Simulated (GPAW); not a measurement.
**LiF (P6_3mc): G0W0 on several meshes in GPAW**

Aim: the GW shift of LiF (P6_3mc) against the k mesh.

Calculated with GPAW 26.7.0; LDA and many-body steps on it, plane waves.

## 1. Set-up

The structure is hexagonal, space group P6_3mc (No. 186). Conventional cell: a = 3.061 Å, b = 3.061 Å, c = 4.807 Å, α = 90.00°, β = 90.00°, γ = 120.00°. Nearest to Li lie 4 F at 1.85 to 1.86 Å. Nearest to F lie 4 Li at 1.85 to 1.86 Å. Farther neighbours and most contacts between anions are not listed.

Structure file:

```
Li F
1.0
     3.06094    0.00000    0.00000
    -1.53047    2.65085    0.00000
     0.00000    0.00000    4.80732
Li F
2 2
Direct
  0.33333 0.66667 0.38115
  0.66667 0.33333 0.88115
  0.33333 0.66667 0.99384
  0.66667 0.33333 0.49384
```

The cell and positions are those that the Materials Project relaxed with its own functionals (PBE, PBE+U or r2SCAN), kept fixed. This is not the form that LiF usually takes at ambient conditions.

## 2. Empty states on the mesh, 3×3×4 mesh, 260 bands

This step: GPAW 26.7.0; DFT, LDA, plane waves, PAW.

The sums over transitions need many empty states on a uniform mesh; this step solves for them.

File run.py:

```python
import json
import numpy as np
from gpaw.mpi import world
from gpaw import GPAW

calc = GPAW('gs.gpw').fixed_density(kpts={'size': (3, 3, 4), 'gamma': True},
    parallel={'domain': 1, 'band': 1},
    txt='nscf.txt')
calc.diagonalize_full_hamiltonian(nbands=260)
calc.write('full.gpw', mode='all')
res = {}
kpts = calc.get_ibz_k_points()
res['kpts'] = kpts
res['eigenvalues'] = [calc.get_eigenvalues(kpt=k) for k in range(len(kpts))]
res['n_electrons'] = calc.get_number_of_electrons()

if world.rank == 0:
    with open('result.json', 'w') as f:
        json.dump(res, f, default=lambda x: x.tolist())
```

Launch:

```bash
mpirun -n 4 gpaw python run.py
```

Numbers of over 12 decimals in the logs are rounded to 6 here.

Log:

```text
Diagonalizing LCAO Hamiltonian
Converting LCAO to pw mode
convergence criteria:
- Maximum integral of absolute [eigenst]ate change: 4e-08 eV^2 / valence electron
maximum number of iterations: 100

SCF iterations
|iter     |     time |      energy | eigst |  dens |
|iter:   1|  |             | +1.14 |       |
|iter:   2|  |             | -0.44 |       |
|iter:   3|  |             | -1.37 |       |
[...]
|iter:   8|  |             | -6.25 |       |
|iter:   9|  |             | -7.25 |       |
|iter:  10|  |             | -7.77c|       |
SCF steps: 10
  __  _  _
 | _ |_)|_||  |
 |__||  | ||/\| - 26.7.0

Input parameters:
  mode=PW(ecut=600.0),
  convergence={'density': 1e-06, 'bands': -3},
  gpts=array([18, 18, 28]),
  kpts=MonkhorstPack(size=(3, 3, 4), gamma=True),
  maxiter=100,
  nbands=16,
  occupations=Occupations(name='fermi-dirac', width=0.001, fixmagmom=False),
  parallel={'domain': 1, 'band': 1},
  xc=XC(name='LDA')
Matrix size: 1309x1309
# Writing to full.gpw (mode='all')
  [... matrices ...]

timing:  # [seconds]
  Total: 7.917  # ━━━━━━━━━━━━━━━━━━━━━━━━━━━━━━━━━━━━━━━━━━━━━━━━━━━━━━━━━━━
```

Elapsed: 12 s, on 4 MPI ranks of Arm Neoverse V1, shared host; peak memory 1.2 GiB.

Numbers from this step:

| Item | Value |
| --- | --- |
| gap | 7.558 eV |
| k of the valence top | 0, 0, 0 |
| k of the conduction bottom | 0, 0, 0 |
| least direct gap | 7.558 eV |
| k points computed | 10 |
| lowest point of the top converged band, above the valence top | 192.3437 eV |

On this mesh the gap is 7.558 eV.

## 3. 3×3×4

G0W0 replaces the xc potential by the self-energy, built once from these orbitals. Only a window of levels is corrected, while the sums run over the empty bands that the input names.

This step: G0W0 on LDA, plane waves, PAW.

File run.py:

```python
import json
import numpy as np
from gpaw.mpi import world
from gpaw.response.g0w0 import G0W0

gw = G0W0('full.gpw',
    filename='gw',
    kpts=[0],
    bands=(6, 10),
    ecut=120,
    nbands=116,
    integrate_gamma='WS',
    ppa=True)
gw.calculate()
res = {mode: {k: v for k, v in r.items() if k != 'sigma_eskwn'}
       for mode, r in gw.all_results.items()}

if world.rank == 0:
    with open('result.json', 'w') as f:
        json.dump(res, f, default=lambda x: x.tolist())
```

Launch:

```bash
mpirun -n 4 gpaw python run.py
```

Log:

```text
Using integrator: PointIntegrator
FrequencyGridDescriptor(from 0.000+0.000j to 0.000+27.211j eV, 2 points)
Nonperiodic BCs:  [False False False]
Using integrator: PointIntegrator
FrequencyGridDescriptor(from 0.000+0.000j to 0.000+27.211j eV, 2 points)
Nonperiodic BCs:  [False False False]
  ___  _ _ _
 |   || | | |
 | | || | | |
 |__ ||_____|
 |___|

BZ k-points: Symmetries present (total): 6

  [... matrices ...]
36 k-points: 3 x 3 x 4 Monkhorst-Pack grid + [0.000000,0.000000,1/8]
10 k-points in the irreducible part of the Brillouin zone
       k-points in crystal coordinates                weights
   0:     0.00000000    0.00000000    0.00000000          1/36
   1:     0.00000000    0.00000000    0.25000000          2/36
   2:     0.00000000    0.00000000    0.50000000          1/36
   3:     0.33333333    0.00000000   -0.25000000          6/36
   4:     0.33333333    0.00000000    0.00000000          6/36
   5:     0.33333333    0.00000000    0.25000000          6/36
   6:     0.33333333    0.00000000    0.50000000          6/36
   7:     0.33333333    0.33333333    0.00000000          2/36
   8:     0.33333333    0.33333333    0.25000000          4/36
   9:     0.33333333    0.33333333    0.50000000          2/36

Distributing spins, k-points and bands (1 x 1 x 4) over 4 processes
Number of blocks: 1

Quasi particle states:
k-points (IBZ indices): [0]
Band range: (6, 10)
  [... matrices ...]
Computational parameters:
Plane wave cut-off: 120 eV
Number of bands: 116
Coulomb cutoff: None
Broadening: 0.1 eV

fxc modes: GW
Kernel: RPA
Using Godby-Needs plasmon-pole approximation:
  Fitting energy: i*E0, E0 = 1.000 Hartree
Summing all q:

Calculating screened Coulomb potential
No Coulomb truncation
FrequencyGridDescriptor(from 0.000+0.000j to 0.000+27.211j eV, 2 points)
Removing empty qpoint cache files...

Calculating chi0 body with:
    Ground state adapter containing:
    Number of spins: 1
    Number of kpoints: 36
    Number of irreducible kpoints: 10
    Number of completely occupied states: 8
    Number of partially occupied states: 8
    Occupied states memory: 1.107421875 M / cpu

    Linear response parametrization:
    q_c: [0.0, 0.0, 0.0]
    Number of frequency points: 2
    Planewave cutoff: 120.0
    Number of bands: 116
    Number of planewaves: 111
    Broadening (eta): 1e-06
    comm.size: 4
    kncomm.size: 4
    blockcomm.size: 1

    Memory estimate of potentially large arrays:
        chi0_wGG: 0.376007 M / cpu
Integrating chi0 body.

Symmetries of q_c:
    Direct symmetries (Uq -> q): 6
    Indirect symmetries (TUq -> q): 6
In total 12 allowed symmetries.

  [... matrices ...]
10 groups of equivalent kpoints. 72.222222% reduction.

Integral kind: response function
Integrating chi0 head and wings.

Symmetries of q_c:
    Direct symmetries (Uq -> q): 6
    Indirect symmetries (TUq -> q): 6
In total 12 allowed symmetries.

  [... matrices ...]
10 groups of equivalent kpoints. 72.222222% reduction.

Integral kind: response function wings

Calculating chi0 body with:
    Ground state adapter containing:
    Number of spins: 1
    Number of kpoints: 36
    Number of irreducible kpoints: 10
    Number of completely occupied states: 8
    Number of partially occupied states: 8
    Occupied states memory: 1.107421875 M / cpu

[... the further q-points ...]

Results:
f:      Occupation numbers
eps:     KS-eigenvalues [eV]
vxc:     KS vxc [eV]
exx:     Exact exchange [eV]
sigma:   Self-energies [eV]
dsigma:  Self-energy derivatives
Z:       Renormalization factors
qp:      QP-energies [eV]

k-point 0 (0): (0.000, 0.000, 0.000)                GW
band       f     eps     vxc     exx   sigma  dsigma       Z      qp
                                                                   GW
   6   1.000  -2.648 -23.948 -31.547   4.558  -0.220   0.820  -5.142
   7   1.000  -2.498 -24.114 -31.654   4.549  -0.220   0.820  -4.950
   8   0.000   5.061 -10.465  -5.568  -2.717  -0.115   0.897   7.016
   9   0.000   9.313 -13.007  -7.327  -2.643  -0.136   0.880  11.985
```

The job ended after 18 s (4 MPI ranks; peak memory 0.85 GiB).

This step gave:

```
G0W0 gap on the points computed              : 11.97 eV
least direct G0W0 gap on the computed points : 11.97 eV
Z at the valence top                         : 0.8200
Z at the conduction bottom                   : 0.8970
starting gap on the mesh                     : 7.558 eV
k of the valence top                         : 0, 0, 0
k of the conduction bottom                   : 0, 0, 0
```

The gap on the mesh goes from 7.56 eV to 11.97 eV, a correction of +4.41 eV.

## 4. Empty states on the mesh, 3×3×2 mesh, 126 bands

This step: DFT, LDA, plane waves, PAW.

File run.py:

```python
import json
import numpy as np
from gpaw.mpi import world
from gpaw import GPAW

calc = GPAW('gs.gpw').fixed_density(kpts={'size': (3, 3, 2), 'gamma': True},
    parallel={'domain': 1, 'band': 1},
    txt='nscf.txt')
calc.diagonalize_full_hamiltonian(nbands=126)
calc.write('full.gpw', mode='all')
res = {}
kpts = calc.get_ibz_k_points()
res['kpts'] = kpts
res['eigenvalues'] = [calc.get_eigenvalues(kpt=k) for k in range(len(kpts))]
res['n_electrons'] = calc.get_number_of_electrons()

if world.rank == 0:
    with open('result.json', 'w') as f:
        json.dump(res, f, default=lambda x: x.tolist())
```

Launch:

```bash
mpirun -n 4 gpaw python run.py
```

Log:

```text
Diagonalizing LCAO Hamiltonian
Converting LCAO to pw mode
convergence criteria:
- Maximum integral of absolute [eigenst]ate change: 4e-08 eV^2 / valence electron
maximum number of iterations: 100

SCF iterations
|iter     |     time |      energy | eigst |  dens |
|iter:   1|  |             | +1.16 |       |
|iter:   2|  |             | -0.44 |       |
|iter:   3|  |             | -1.51 |       |
[...]
|iter:   7|  |             | -5.77 |       |
|iter:   8|  |             | -7.10 |       |
|iter:   9|  |             | -7.66c|       |
SCF steps: 9
  __  _  _
 | _ |_)|_||  |
 |__||  | ||/\| - 26.7.0

Input parameters:
  mode=PW(ecut=600.0),
  convergence={'density': 1e-06, 'bands': -3},
  gpts=array([18, 18, 28]),
  kpts=MonkhorstPack(size=(3, 3, 2), gamma=True),
  maxiter=100,
  nbands=16,
  occupations=Occupations(name='fermi-dirac', width=0.001, fixmagmom=False),
  parallel={'domain': 1, 'band': 1},
  xc=XC(name='LDA')
Matrix size: 1303x1303
# Writing to full.gpw (mode='all')
  [... matrices ...]

timing:  # [seconds]
  Total: 5.160  # ━━━━━━━━━━━━━━━━━━━━━━━━━━━━━━━━━━━━━━━━━━━━━━━━━━━━━━━━━━━
```

Elapsed: 8.6 s, on 4 MPI ranks; peak memory 1 GiB.

This step gave:

- gap: 7.558 eV
- k of the valence top: 0, 0, 0
- k of the conduction bottom: 0, 0, 0
- least direct gap: 7.558 eV
- k points computed: 6
- lowest point of the top converged band, above the valence top: 115.4685 eV

On this mesh the gap is 7.558 eV.

## 5. 3×3×2

This step: G0W0 on LDA, plane waves, PAW.

File run.py:

```python
import json
import numpy as np
from gpaw.mpi import world
from gpaw.response.g0w0 import G0W0

gw = G0W0('full.gpw',
    filename='gw',
    kpts=[0],
    bands=(6, 10),
    ecut=120,
    nbands=116,
    integrate_gamma='WS',
    ppa=True)
gw.calculate()
res = {mode: {k: v for k, v in r.items() if k != 'sigma_eskwn'}
       for mode, r in gw.all_results.items()}

if world.rank == 0:
    with open('result.json', 'w') as f:
        json.dump(res, f, default=lambda x: x.tolist())
```

Launch:

```bash
mpirun -n 4 gpaw python run.py
```

Log:

```text
Using integrator: PointIntegrator
FrequencyGridDescriptor(from 0.000+0.000j to 0.000+27.211j eV, 2 points)
Nonperiodic BCs:  [False False False]
Using integrator: PointIntegrator
FrequencyGridDescriptor(from 0.000+0.000j to 0.000+27.211j eV, 2 points)
Nonperiodic BCs:  [False False False]
  ___  _ _ _
 |   || | | |
 | | || | | |
 |__ ||_____|
 |___|

BZ k-points: Symmetries present (total): 6

  [... matrices ...]
18 k-points: 3 x 3 x 2 Monkhorst-Pack grid + [0.000000,0.000000,1/4]
6 k-points in the irreducible part of the Brillouin zone
       k-points in crystal coordinates                weights
   0:     0.00000000    0.00000000    0.00000000          1/18
   1:     0.00000000    0.00000000    0.50000000          1/18
   2:     0.33333333    0.00000000    0.00000000          6/18
   3:     0.33333333    0.00000000    0.50000000          6/18
   4:     0.33333333    0.33333333    0.00000000          2/18
   5:     0.33333333    0.33333333    0.50000000          2/18

Distributing spins, k-points and bands (1 x 1 x 4) over 4 processes
Number of blocks: 1

Quasi particle states:
k-points (IBZ indices): [0]
Band range: (6, 10)
  [... matrices ...]
Computational parameters:
Plane wave cut-off: 120 eV
Number of bands: 116
Coulomb cutoff: None
Broadening: 0.1 eV

fxc modes: GW
Kernel: RPA
Using Godby-Needs plasmon-pole approximation:
  Fitting energy: i*E0, E0 = 1.000 Hartree
Summing all q:

Calculating screened Coulomb potential
No Coulomb truncation
FrequencyGridDescriptor(from 0.000+0.000j to 0.000+27.211j eV, 2 points)
Removing empty qpoint cache files...

Calculating chi0 body with:
    Ground state adapter containing:
    Number of spins: 1
    Number of kpoints: 18
    Number of irreducible kpoints: 6
    Number of completely occupied states: 8
    Number of partially occupied states: 8
    Occupied states memory: 1.107421875 M / cpu

    Linear response parametrization:
    q_c: [0.0, 0.0, 0.0]
    Number of frequency points: 2
    Planewave cutoff: 120.0
    Number of bands: 116
    Number of planewaves: 111
    Broadening (eta): 1e-06
    comm.size: 4
    kncomm.size: 4
    blockcomm.size: 1

    Memory estimate of potentially large arrays:
        chi0_wGG: 0.376007 M / cpu
Integrating chi0 body.

Symmetries of q_c:
    Direct symmetries (Uq -> q): 6
    Indirect symmetries (TUq -> q): 6
In total 12 allowed symmetries.

  [... matrices ...]
6 groups of equivalent kpoints. 66.666667% reduction.

Integral kind: response function
Integrating chi0 head and wings.

Symmetries of q_c:
    Direct symmetries (Uq -> q): 6
    Indirect symmetries (TUq -> q): 6
In total 12 allowed symmetries.

  [... matrices ...]
6 groups of equivalent kpoints. 66.666667% reduction.

Integral kind: response function wings

Calculating chi0 body with:
    Ground state adapter containing:
    Number of spins: 1
    Number of kpoints: 18
    Number of irreducible kpoints: 6
    Number of completely occupied states: 8
    Number of partially occupied states: 8
    Occupied states memory: 1.107421875 M / cpu

[... the further q-points ...]

Results:
f:      Occupation numbers
eps:     KS-eigenvalues [eV]
vxc:     KS vxc [eV]
exx:     Exact exchange [eV]
sigma:   Self-energies [eV]
dsigma:  Self-energy derivatives
Z:       Renormalization factors
qp:      QP-energies [eV]

k-point 0 (0): (0.000, 0.000, 0.000)                GW
band       f     eps     vxc     exx   sigma  dsigma       Z      qp
                                                                   GW
   6   1.000  -2.648 -23.948 -31.548   4.551  -0.220   0.820  -5.147
   7   1.000  -2.498 -24.114 -31.659   4.550  -0.220   0.820  -4.954
   8   0.000   5.061 -10.465  -5.561  -2.716  -0.115   0.897   7.022
   9   0.000   9.313 -13.007  -7.326  -2.638  -0.136   0.880  11.991
```

Elapsed: 8.5 s, on 4 MPI ranks; peak memory 0.82 GiB; 34 s of CPU time.

Numbers from this step:

```yaml
g0w0_gap_on_the_points_computed: 11.98 eV
least_direct_g0w0_gap_on_the_computed_points: 11.98 eV
z_at_the_valence_top: 0.8199
z_at_the_conduction_bottom: 0.8970
starting_gap_on_the_mesh: 7.558 eV
k_of_the_valence_top: 0, 0, 0
k_of_the_conduction_bottom: 0, 0, 0
```

Against G0W0 in GPAW (3×3×4 mesh, 116 bands, screening to 120 eV, Godby-Needs plasmon pole), the gap moves by +0.009 eV.

## 6. The runs together

Times are wall times on 4 MPI ranks of Arm Neoverse V1, shared host, good to a factor of about two.

```tsv
run	mesh	bands	screening cutoff (eV)	DFT gap (eV)	gap on the mesh (eV)	direct (eV)	time
3×3×4	3×3×4	116	120	7.558	11.966	11.966	18 s
3×3×2	3×3×2	116	120	7.558	11.976	11.976	8.5 s
```

## 7. Outcome

| Quantity | Value |
| --- | --- |
| 3×3×4 | 11.966 eV |
| 3×3×2 | 11.976 eV |
| known limits | not at the basis limit; coarse k mesh |

In words: 3×3×2: +0.009 eV against 3×3×4. Bands and cutoff are finite, so the gap is not at the basis limit. The miss can reach some tenths of an eV and take either sign; the mesh is an error of its own. These stock PAW sets were not made for GW. In the G0W0 runs levels were corrected at 1 k point alone, so a gap called «on the mesh» is the least over those, and an edge elsewhere would be missed. The 3×3×4 mesh is coarse for this cell, which bears on the long-range parts of exchange and screening.

[Paths, hosts, dates, memory and timing lines, banners, echoed tables and standing remarks are left out of the program output.]

[Logs are printed without paths, hosts, clocks, repeated set-up lines and the standing remarks that a program may print on its own settings, such as how far it seeks lower states.]

[Runs of the session that timed out or met a known fault of the program may be left out.]

[Hosts, paths, dates, database ids (printed as entryN), source tags and the programs' standing remarks are cut or masked in the printed files.]
